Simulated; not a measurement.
Computed results, one entry a study.

TbCuGe: unfolded bands. It takes space group P6_3mc (No. 186, hexagonal). The conventional cell has a = 4.220 Å, b = 4.220 Å, c = 7.389 Å, α = 90.00°, β = 90.00°, γ = 120.00°. Nearest to Tb lie 6 Cu at 2.95 to 3.17 Å and 6 Ge at 2.97 to 3.15 Å. Ge has 3 Cu at 2.46 Å and 6 Tb at 2.97 to 3.15 Å nearest. Nearest to Cu lie 3 Ge at 2.46 Å and 6 Tb at 2.95 to 3.17 Å. Farther neighbours are not listed. The calculation used DFT, LDA+U, plane-wave PAW, default files, scalar-relativistic, with cutoff 420 eV, 12×12×6 k-mesh, Fermi-Dirac occupations, smearing width 0.05 eV, collinear spin, photon energies (21.2, 60, 150, 1486.7, 9251.7) eV, gaussian fwhm 0.35 eV, lorentzian fwhm at zero 0.05 eV, lorentzian slope 0.08 eV per eV, sample temperature 20 K, light unpolarised, analyser angle 60 deg from the beam (unpolarised) or the polarisation (linear), emission gaussian fwhm 0.5 eV, DOS k mesh 12×12×8, DOS method tetrahedron, spectral half width 0.15 eV, supercell matrix ([1, 0, 0], [0, 1, 0], [0, 0, 2]), paw, starting moments 6 6 0 0 0.6 0.6 μB. The least gap of the main run, on its meshes and path is under 0.05 eV or none. The weight of the stored levels near the edges (6 eV each way at most) held by levels of under half a state is 15 %, in 4.8 levels a point. The strongest listed peak within 13 eV of the zero, at 1486.7 eV is 8.6 eV binding, mostly Tb 4f and the strongest listed peak within 13 eV of the zero, at 21.2 eV is 3.4 eV binding, mostly Cu 3d. The Tb 4f centre of the filled part is -7.90 eV (8.0 states an atom). It took 1 run, 4.6 min in all on 4 threads of Arm Neoverse V1, shared host (the runs of this entry). In TbCuGe, 38 % of the unfolded weight of the stored levels near the edges (6 eV each way at most) lies in levels of weight 0.8 or more, which follow one band of the small cell, and 15 % in levels under 0.5 (counting the strongest levels, 40 or so a point); close or degenerate levels can share a band's weight without a visible splitting, and the cell has no clear gap on its mesh. At 21.2 eV the valence spectrum has its highest listed peaks within 10.8 eV at 1.0 eV (Tb 5d) and 3.4 eV (Cu 3d). In doubt: a part-filled 4f shell, where there is one, can sit in one of many states, so energies may not be the lowest and differences between runs may mislead; derivatives with an open 4f shell can jump between states, which bears on forces and vibrations. The run is spin-polarised, with a total moment of 12.12 μB a cell (absolute 12.40). The program's warnings: filled band counts differ across k points, given moment on shells and moment headroom below auto. Band theory can't give the multiplets or the screened and unscreened peaks that open f shells show in photoemission, so the f part is a rough guide. Spin–orbit coupling is left out, which matters for the heavy atoms here.

[Hosts, paths, dates, database ids (printed as entryN), source tags and the programs' standing remarks are cut or masked in the printed files.]

[Maps of the electrostatic potential energy from the program leave out the sawtooth potential of an applied field or a dipole correction, so their vacuum need not be flat; work functions include it.]
